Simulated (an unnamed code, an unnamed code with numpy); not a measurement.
## Band extrema and thermoelectric coefficients of RbH

Aim: where do the bands of RbH have their extrema, how heavy are electrons and holes, and what Seebeck coefficient follows?

Calculated with the unnamed code; DFT LDA, scalar-relativistic, plane waves, norm-conserving pseudopotentials.

Report form: the programs' logs are mostly left out.

The database entry behind the starting cell differs from later determinations by our own check (0.1 to 0.3 % short, probably kX units), so it need not match the best structure at ambient conditions.

### Step 1. Set-up

Symmetry: Fm-3m, No. 225, cubic system. Conventional cell: a = 6.037 Å, b = 6.037 Å, c = 6.037 Å, α = 90.00°, β = 90.00°, γ = 90.00°. Nearest to Rb lie 6 H at 3.02 Å. H has 6 Rb at 3.02 Å nearest. Farther neighbours are not listed.

### Step 2. A first look on a coarse mesh

A cheap first run: it tells metal from semiconductor and sets the mesh and the occupations of what follows.

input.yaml reads:

```yaml
crystal:
  lattice:
    - [0.0, 3.0185, 3.0185]
    - [3.0185, 0.0, 3.0185]
    - [3.0185, 3.0185, 0.0]
  atoms:
    - { symbol: Rb, position: [0.0, 0.0, 0.0] }
    - { symbol: H, position: [0.5, 0.5, 0.5] }
kpoints:
  mp_grid: { grid: [6, 6, 6] }
hamiltonian:
  xc: lda
  pseudopotentials: { kind: nc }
scf:
  occupations: { method: gaussian, width: 0.1 }
output:
  forces: true
  stress: true
  eigenvalues: true
```

Launch:

```sh
$ dft run input.yaml --threads 4 --pin off --max-ram 9216MiB --backend cpu --events-out ev --progress --plain --runs-dir out
```

Run time: 1.6 s. Hardware: 4 threads of Intel Xeon at 2.50GHz (Skylake/Cascade Lake), shared host; peak memory 0.34 GiB; 3 s of CPU time.

This step gave:

```yaml
free_energy: -753.6432 eV
pressure: -1.467 GPa
energy_per_atom: -376.8216 eV
volume_per_atom: 27.50 Å³/atom
vbm_k: 0, 0, -0.5
cbm_k: 0, 0, -0.5
gap_on_the_ground_state_mesh: 2.536 eV
direct_gap_on_the_ground_state_mesh: 2.536 eV
```

The cell starts stretched (-1.5 GPa), and the mesh shows a gap of 2.54 eV.

### Step 3. Relaxing the structure

Gaps and masses hang on the geometry, which is therefore relaxed at this level first.

input.yaml, the sections that differ from step 2:

```yaml
kpoints:
  mp_grid: { grid: [8, 8, 8] }
scf:
  occupations: { method: gaussian, width: 0.02 }
relax:
  adjacent_minimum: "off"
  f_tol: 0.005
  max_steps: 80
  cell: { stress_tol: 0.05 }
# crystal, hamiltonian, output: as in step 2
```

The job ended after 12 s (4 threads; peak memory 0.41 GiB).

Step by step:

| step | energy less that of the first step (eV) | largest force component (eV/Å) | pressure (GPa) | volume (Å³) |
| --- | --- | --- | --- | --- |
| 1 | 0.0000 | 0.0000 | -1.47 | 55.01 |
| 2 | -0.0263 | 0.0000 | -0.76 | 51.32 |
| 3 | -0.0332 | 0.0000 | 0.18 | 47.88 |
| 4 | -0.0335 | 0.0000 | -0.01 | 48.50 |
| 5* | -0.0333 | 0.0000 | -0.02 | 48.50 |

Relaxation steps marked * repeat the geometry before them on a plane-wave basis chosen anew for their cell, so energy and pressure can jump there.

The run keeps the 48 symmetry operations that it works with, so distortions that break them were not tested.

```csv
"conventional cell, symmetrised",before,after,change
a (Å),6.037,5.789,-4.1 %
b (Å),6.037,5.789,-4.1 %
c (Å),6.037,5.789,-4.1 %
volume (Å³/atom),27.50,24.25,-11.8 %
```

The relaxed structure:

```xyz
2
Lattice="0.0000 2.8946 2.8946 2.8946 0.0000 2.8946 2.8946 2.8946 0.0000" Properties=species:S:1:pos:R:3 pbc="T T T"
Rb    0.0000    0.0000    0.0000
H     2.8946    2.8946    2.8946
```

This step gave:

* free energy: -753.6765 eV
* pressure: -0.01744 GPa
* energy per atom: -376.8383 eV
* volume per atom: 24.25 Å³/atom
* gap on the ground-state mesh: 2.428 eV
* direct gap on the ground-state mesh: 2.428 eV

The relaxation ends with a pressure of -0.02 GPa.

### Step 4. Relaxation

This relaxation starts from the cell in which the run before ended, with a plane-wave basis chosen for that cell.

Changes to input.yaml since step 3:

```diff
@@ -2,5 +2,5 @@
   lattice:
-    - [0.0, 3.0185, 3.0185]
-    - [3.0185, 0.0, 3.0185]
-    - [3.0185, 3.0185, 0.0]
+    - [0.0, 2.8945624166, 2.8945624166]
+    - [2.8945624166, 0.0, 2.8945624166]
+    - [2.8945624166, 2.8945624166, 0.0]
   atoms:
```

Elapsed: 4.7 s, on 4 threads; peak memory 0.39 GiB.

Little changed from the start: no atom moved by 0.005 Å and no cell edge by 0.1 %.

### Step 5. Tight relaxation

The runs that follow take small differences, which need a base closer to rest than an ordinary relaxation gives.

input.yaml, the sections that differ from step 4:

```yaml
scf:
  occupations: { method: fixed }
relax:
  adjacent_minimum: "off"
  f_tol: 0.001
  max_steps: 60
  cell: { stress_tol: 0.01 }
# crystal, kpoints, hamiltonian, output: as in step 4
```

Elapsed: 7.3 s, on 4 threads; peak memory 0.39 GiB; 17 s of CPU time.

Little changed from the start: no atom moved by 0.005 Å and no cell edge by 0.1 %.

This step gave:

```yaml
pressure: -0.005912 GPa
volume_per_atom: 24.23 Å³/atom
gap_on_the_ground_state_mesh: 2.427 eV
direct_gap_on_the_ground_state_mesh: 2.427 eV
```

### Step 6. Band mesh and path

A mesh of 14×14×14 points at fixed density shows where the extrema lie and feeds the interpolation.

input.yaml reads:

```yaml
crystal:
  lattice:
    - [0.0, 2.8938071362, 2.8938071362]
    - [2.8938071362, 0.0, 2.8938071362]
    - [2.8938071362, 2.8938071362, 0.0]
  atoms:
    - { symbol: Rb, position: [0.0, 0.0, 0.0] }
    - { symbol: H, position: [0.5, 0.5, 0.5] }
kpoints:
  mp_grid: { grid: [8, 8, 8] }
  band_path:
    path:
      - [[0.0, 0.0, 0.0], [0.5, 0.0, 0.5], [0.625, 0.25, 0.625]]
      - [[0.375, 0.375, 0.75], [0.0, 0.0, 0.0], [0.5, 0.5, 0.5], [0.5, 0.25, 0.75], [0.5, 0.0, 0.5]]
    npoints: 8
hamiltonian:
  xc: lda
  pseudopotentials: { kind: nc }
scf:
  occupations: { method: gaussian, width: 0.01 }
  n_extra_bands: 8
output:
  eigenvalues: true
  boltztrap: { nscf_kmesh: [14, 14, 14] }
checkpoint:
  read: start.run
  write: ck
  compress: false
  write_wavefunctions: false
  write_every: 100000
```

The job ended after 7.1 s (4 threads; peak memory 0.39 GiB; 19 s of CPU time).

Electronic bands along the path, in eV, zero at the Fermi level of the run; v1 is the highest filled band, c1 the lowest empty one:

```
    point     v1    c1    c2    c3    c4
        Γ  -3.53  5.44  5.44  5.44  5.90
  halfway  -2.50  3.67  3.77  6.18  6.18
        X  -2.30  2.83  4.25  8.03  8.03
  halfway  -2.17  2.90  4.13  7.03  7.23
        U  -1.88  2.83  3.86  6.33  6.72
jump to K  -1.88  2.83  3.86  6.33  6.72
  halfway  -2.22  3.10  3.85  5.69  6.43
        Γ  -3.53  5.44  5.44  5.44  5.90
  halfway  -2.54  3.15  5.41  5.41  5.82
        L  -1.21  1.21  4.82  4.82  6.95
  halfway  -1.54  2.09  3.98  5.39  8.02
        W  -1.84  3.48  3.48  4.90  9.11
  halfway  -2.08  3.01  4.01  5.92  8.35
        X  -2.30  2.83  4.25  8.03  8.03
```

On this path the gap is direct, 2.43 eV, with the valence top at L and the conduction bottom at L.

### Step 7. Curvature at the band edges

Central differences along 13 directions give the curvature at each extremum. Two step lengths are used, which the caption names.

input.yaml, the sections that differ from step 6:

```yaml
kpoints:
  mp_grid: { grid: [8, 8, 8] }
output:
  eigenvalues: true
  eigenstates:
    kpoints:
      - [0.0, 0.0, -0.5]
      - [0.0, 0.00368451, -0.49631549]
      - [0.00368451, 0.0, -0.49631549]
      - [0.00368451, 0.00368451, -0.5]
      - [0.002605342, 0.002605342, -0.494789316]
      - [-0.002605342, 0.002605342, -0.5]
      - [0.002605342, 0.005210684, -0.497394658]
      - [-0.002605342, 0.0, -0.497394658]
      [... 98 more points cut here ...]
# crystal, hamiltonian, scf, checkpoint: as in step 6
```

Wall time 5.4 s (4 threads); peak memory 0.39 GiB; 16 s of CPU time.

Numbers from this step:

```yaml
gap: 2.427 eV
least_direct_gap_at_the_extrema: 2.427 eV
```

Principal masses from central differences at 0.008 and 0.03 1/Å; none where several bands meet, where no mass tensor could be fitted or where the gap at the point is too small for a parabola. Band extrema:

| band | point | k1 | k2 | k3 | valleys in the zone | degeneracy | E - E_VBM (eV) | direct gap there (eV) | m1 (m_e) | m2 (m_e) | m3 (m_e) | DOS mass of one valley (m_e) | conductivity mass (m_e) | non-parabolicity (1/eV) |
| --- | --- | --- | --- | --- | --- | --- | --- | --- | --- | --- | --- | --- | --- | --- |
| conduction | L | 0 | 0 | -0.5 | 4 | 1 | 2.427 | 2.427 | 0.286 | 0.573 | 0.573 | 0.454 | 0.429 | - |
| valence | L | 0 | 0 | -0.5 | 4 | 1 | 0 | 2.427 | 0.353 | 1.36 | 1.36 | 0.867 | 0.697 | - |

Cartesian directions of the cell. Directional masses, by row:

```csv
band,point,branch from the edge,offset from the edge (eV),m along 100 (m_e),m along 010 (m_e),m along 001 (m_e),m along 110 (m_e),m along 101 (m_e),m along 011 (m_e),m along 111 (m_e)
conduction,L,1,0,0.429,0.429,0.429,0.343,0.573,0.573,0.516
valence,L,1,0,0.699,0.699,0.699,0.468,1.36,1.36,1.03
```

Band alignment, in eV, zero at the valence-band maximum:

|  | energy (eV) |
| --- | --- |
| conduction L | 2.43 |
| valence L | 0.00 |

The refined gap is 2.427 eV, within a few meV of the value on the ground-state mesh.

### Step 8. Transport from the interpolated bands

Boltzmann transport with one relaxation time: doping only moves the chemical potential, and τ drops out of the Seebeck and Hall coefficients.

This step: DFT LDA, scalar-relativistic, plane waves, norm-conserving pseudopotentials (unnamed code with numpy post-processing).

Numbers from this step:

```yaml
hole_density_of_states_mass_at_300_k: 2.29 m_e, all valleys
electron_density_of_states_mass_at_300_k: 1.2 m_e, all valleys; rough where light
gap_used: 2.427 eV
```

Rigid bands, constant relaxation time; rows that the mesh does not resolve are left out; x, y and z agree. Transport, by row, the first 40 of 48 rows:

| T (K) | doping (cm^-3, + holes) | mu - E_VBM (eV) | S x (uV/K) | sigma/tau x (1/(Ω m s)) | kappa_e/tau x (W/(m K s)) | S² sigma/tau x (W/(m K² s)) | R_H, B along z (cm³/C) | Lorenz number (1e-8 V²/K²) | conductivity mass (m_e) | minority/majority carriers | mean S with tau ~ 1/DOS (uV/K) |
| --- | --- | --- | --- | --- | --- | --- | --- | --- | --- | --- | --- |
| 300 | -1.00e21 | 2.721 | -36.3 | 5.57e19 | 3.99e14 | 7.35e10 | -0.00593 | 2.39 | 0.506 | 1.70e-47 | -20.1 |
| 300 | -3.00e20 | 2.56 | -73.7 | 1.83e19 | 1.23e14 | 9.96e10 | -0.0197 | 2.23 | 0.461 | 2.80e-44 | -46.7 |
| 300 | -1.00e20 | 2.483 | -135.9 | 6.32e18 | 3.82e13 | 1.17e11 | -0.0592 | 2.02 | 0.446 | 1.70e-42 | -102.8 |
| 300 | -3.00e19 | 2.433 | -226.3 | 1.90e18 | 1.07e13 | 9.75e10 | -0.197 | 1.88 | 0.444 | 3.90e-41 | -187.3 |
| 300 | -1.00e19 | 2.399 | -317 | 6.34e17 | 3.49e12 | 6.37e10 | -0.592 | 1.83 | 0.445 | 4.30e-40 | -275.5 |
| 300 | -3.00e18 | 2.366 | -419.4 | 1.90e17 | 1.04e12 | 3.34e10 | -1.97 | 1.82 | 0.445 | 5.20e-39 | -376.8 |
| 300 | -1.00e18 | 2.337 | -513.6 | 6.33e16 | 3.44e11 | 1.67e10 | -5.92 | 1.81 | 0.445 | 4.80e-38 | -470.8 |
| 300 | -1.00e17 | 2.277 | -711.9 | 6.33e15 | 3.43e10 | 3.21e9 | -59.2 | 1.81 | 0.445 | 4.80e-36 | -668.9 |
| 300 | 1.00e17 | 0.1749 | 797.3 | 3.64e15 | 1.99e10 | 2.31e9 | 47.8 | 1.83 | 0.774 | 4.80e-36 | 744.8 |
| 300 | 1.00e18 | 0.1153 | 599 | 3.64e16 | 1.99e11 | 1.31e10 | 4.78 | 1.83 | 0.775 | 4.80e-38 | 546.6 |
| 300 | 3.00e18 | 0.0867 | 504.5 | 1.09e17 | 5.98e11 | 2.78e10 | 1.59 | 1.83 | 0.775 | 5.30e-39 | 452.2 |
| 300 | 1.00e19 | 0.0549 | 401.4 | 3.63e17 | 2.00e12 | 5.85e10 | 0.478 | 1.83 | 0.776 | 4.70e-40 | 349.5 |
| 300 | 3.00e19 | 0.0245 | 308.7 | 1.08e18 | 6.03e12 | 1.03e11 | 0.159 | 1.85 | 0.779 | 4.80e-41 | 257.7 |
| 300 | 1.00e20 | -0.0133 | 211.6 | 3.56e18 | 2.04e13 | 1.60e11 | 0.0477 | 1.91 | 0.79 | 3.30e-42 | 163 |
| 300 | 3.00e20 | -0.0595 | 133.3 | 1.03e19 | 6.29e13 | 1.83e11 | 0.0159 | 2.04 | 0.821 | 1.90e-43 | 89.4 |
| 300 | 1.00e21 | -0.1415 | 70.9 | 3.09e19 | 2.07e14 | 1.55e11 | 0.0047 | 2.24 | 0.912 | 2.30e-45 | 34.1 |
| 600 | -1.00e21 | 2.713 | -70.8 | 5.52e19 | 7.48e14 | 2.76e11 | -0.00594 | 2.26 | 0.51 | 4.40e-24 | -41.4 |
| 600 | -3.00e20 | 2.544 | -133.4 | 1.78e19 | 2.19e14 | 3.17e11 | -0.0198 | 2.05 | 0.474 | 3.90e-22 | -94.3 |
| 600 | -1.00e20 | 2.45 | -212.5 | 6.11e18 | 7.00e13 | 2.76e11 | -0.0593 | 1.91 | 0.461 | 7.10e-21 | -169.5 |
| 600 | -3.00e19 | 2.375 | -310.6 | 1.85e18 | 2.05e13 | 1.78e11 | -0.198 | 1.85 | 0.458 | 1.00e-19 | -265.6 |
| 600 | -1.00e19 | 2.314 | -403.6 | 6.17e17 | 6.76e12 | 1.01e11 | -0.593 | 1.83 | 0.457 | 9.90e-19 | -357.9 |
| 600 | -3.00e18 | 2.25 | -506.8 | 1.85e17 | 2.02e12 | 4.76e10 | -1.98 | 1.82 | 0.456 | 1.10e-17 | -460.8 |
| 600 | -1.00e18 | 2.193 | -601.3 | 6.18e16 | 6.73e11 | 2.23e10 | -5.93 | 1.82 | 0.456 | 1.00e-16 | -555.3 |
| 600 | -1.00e17 | 2.074 | -799.6 | 6.18e15 | 6.73e10 | 3.95e9 | -59.3 | 1.82 | 0.456 | 1.00e-14 | -753.6 |
| 600 | 1.00e17 | 0.4087 | 893.8 | 3.24e15 | 3.52e10 | 2.59e9 | 47.9 | 1.81 | 0.869 | 1.00e-14 | 832.7 |
| 600 | 1.00e18 | 0.2896 | 695.4 | 3.24e16 | 3.52e11 | 1.57e10 | 4.79 | 1.81 | 0.869 | 1.00e-16 | 634.4 |
| 600 | 3.00e18 | 0.2327 | 600.8 | 9.72e16 | 1.06e12 | 3.51e10 | 1.6 | 1.81 | 0.87 | 1.10e-17 | 539.8 |
| 600 | 1.00e19 | 0.17 | 497.3 | 3.24e17 | 3.52e12 | 8.01e10 | 0.479 | 1.81 | 0.871 | 1.00e-18 | 436.4 |
| 600 | 3.00e19 | 0.112 | 403.4 | 9.68e17 | 1.06e13 | 1.58e11 | 0.16 | 1.82 | 0.873 | 1.10e-19 | 342.6 |
| 600 | 1.00e20 | 0.0456 | 302.2 | 3.20e18 | 3.53e13 | 2.92e11 | 0.0478 | 1.84 | 0.882 | 9.20e-21 | 241.8 |
| 600 | 3.00e20 | -0.0226 | 214.6 | 9.33e18 | 1.06e14 | 4.30e11 | 0.0159 | 1.89 | 0.906 | 8.20e-22 | 155.1 |
| 600 | 1.00e21 | -0.12 | 131.7 | 2.86e19 | 3.47e14 | 4.96e11 | 0.00468 | 2.03 | 0.986 | 3.70e-23 | 73.3 |
| 900 | -1.00e21 | 2.699 | -101.7 | 5.44e19 | 1.04e15 | 5.62e11 | -0.00595 | 2.13 | 0.518 | 4.30e-16 | -63.6 |
| 900 | -3.00e20 | 2.515 | -178 | 1.73e19 | 3.07e14 | 5.49e11 | -0.0198 | 1.97 | 0.488 | 1.50e-14 | -132.5 |
| 900 | -1.00e20 | 2.4 | -263.1 | 5.90e18 | 9.99e13 | 4.09e11 | -0.0594 | 1.88 | 0.477 | 2.00e-13 | -215.1 |
| 900 | -3.00e19 | 2.296 | -363.4 | 1.78e18 | 2.96e13 | 2.36e11 | -0.198 | 1.84 | 0.474 | 2.60e-12 | -314.3 |
| 900 | -1.00e19 | 2.208 | -457.1 | 5.96e17 | 9.83e12 | 1.25e11 | -0.594 | 1.83 | 0.473 | 2.40e-11 | -407.7 |
| 900 | -3.00e18 | 2.113 | -560.5 | 1.79e17 | 2.95e12 | 5.62e10 | -1.98 | 1.83 | 0.473 | 2.70e-10 | -510.9 |
| 900 | -1.00e18 | 2.028 | -655.1 | 5.96e16 | 9.81e11 | 2.56e10 | -5.94 | 1.83 | 0.472 | 2.50e-9 | -605.5 |
| 900 | -1.00e17 | 1.849 | -853.5 | 5.96e15 | 9.81e10 | 4.34e9 | -59.4 | 1.83 | 0.472 | 2.50e-7 | -803.8 |

Mean of the diagonal. Table of Seebeck coefficient by p-type doping:

```
p-type doping (cm^-3)  300 K (μV/K)  600 K (μV/K)  900 K (μV/K)
               1.0e17           797           894           954
               1.0e18           599           695           756
               3.0e18           504           601           661
               1.0e19           401           497           557
               3.0e19           309           403           463
               1.0e20           212           302           361
               3.0e20           133           215           270
               1.0e21          70.9           132           179
```

Table of density of states by energy, zero at the valence-band maximum; read off at these points:

```csv
energy (eV),density of states (states/eV/cell)
-1.50,0.288
-1.40,0.306
-1.30,0.39
-1.20,0.507
-1.10,0.617
-1.00,1.52
-0.90,1.55
-0.80,1.68
-0.70,2.00
-0.62,2.75
-0.60,2.66
-0.50,2.55
-0.40,2.47
-0.30,1.14
-0.20,0.692
-0.10,0.415
0.00,0.044
0.10,0
0.20,0
0.30,0
0.40,0
0.50,0
0.60,0
0.70,0
0.80,0
0.90,0
1.00,0
1.10,0
1.20,0
1.30,0
1.40,0
1.50,0
1.60,0
1.70,0
1.80,0
1.90,0
2.00,0
2.10,0
2.20,0
2.30,0
2.40,0
2.50,0.122
2.60,0.181
2.70,0.255
2.80,0.323
2.90,0.339
3.00,0.444
3.10,0.474
3.20,0.523
3.30,0.645
3.40,0.668
3.50,0.869
3.60,0.981
3.70,1.32
3.80,1.15
3.90,1.13
```

Settings: bands on 14×14×14 points, 692 star functions (5 a point), sums on 90×90×90; no shift of the gap.

The thermal density-of-states mass of electrons, 1.2 mₑ, agrees with 1.1 mₑ from the curvature and the valley count.

### Step 9. Results

```
gap                                                      : 2.427 eV, direct
valence-band maximum                                     : L
conduction-band minimum                                  : L
electron masses (mₑ)                                     : 0.286, 0.573, 0.573
electron valleys                                         : 4
hole masses (mₑ)                                         : 0.353, 1.36, 1.36
hole valleys                                             : 4
Seebeck coefficient at 300 K, n-type 1e19 cm⁻³ (x, y, z) : -317, -317, -317 µV/K
Seebeck coefficient at 300 K, p-type 1e19 cm⁻³ (x, y, z) : 401, 401, 401 µV/K
```

RbH has a direct gap of 2.43 eV at this level, from L to L, with conductivity masses of 0.43 mₑ (from the curvature) for electrons and 0.70 mₑ for holes. The conduction valley is anisotropic: its heaviest mass is 2.0 times its lightest. At 1e20 cm⁻³ and 300 K the power factor over τ is larger for holes, by a factor of 1.4; equal relaxation times are assumed, which favours heavy bands. Between 1e17 and 1e18 cm⁻³ the Seebeck coefficient of holes falls by 198 µV/K, the (k/e) ln 10 = 198 µV/K a decade of a non-degenerate gas. Semilocal functionals usually give gaps that are too small, and light masses that are too light along with them. Spin–orbit coupling is left out, which can shift and split bands of the heavier elements.

[Launcher and loader lines and one remark on files are left out of these logs.]

[Logs are printed without paths, hosts, clocks, repeated set-up lines and the standing remarks that a program may print on its own settings, such as how far it seeks lower states.]

[Hosts, paths, dates, database ids (printed as entryN), source tags and the programs' standing remarks are cut or masked in the printed files.]
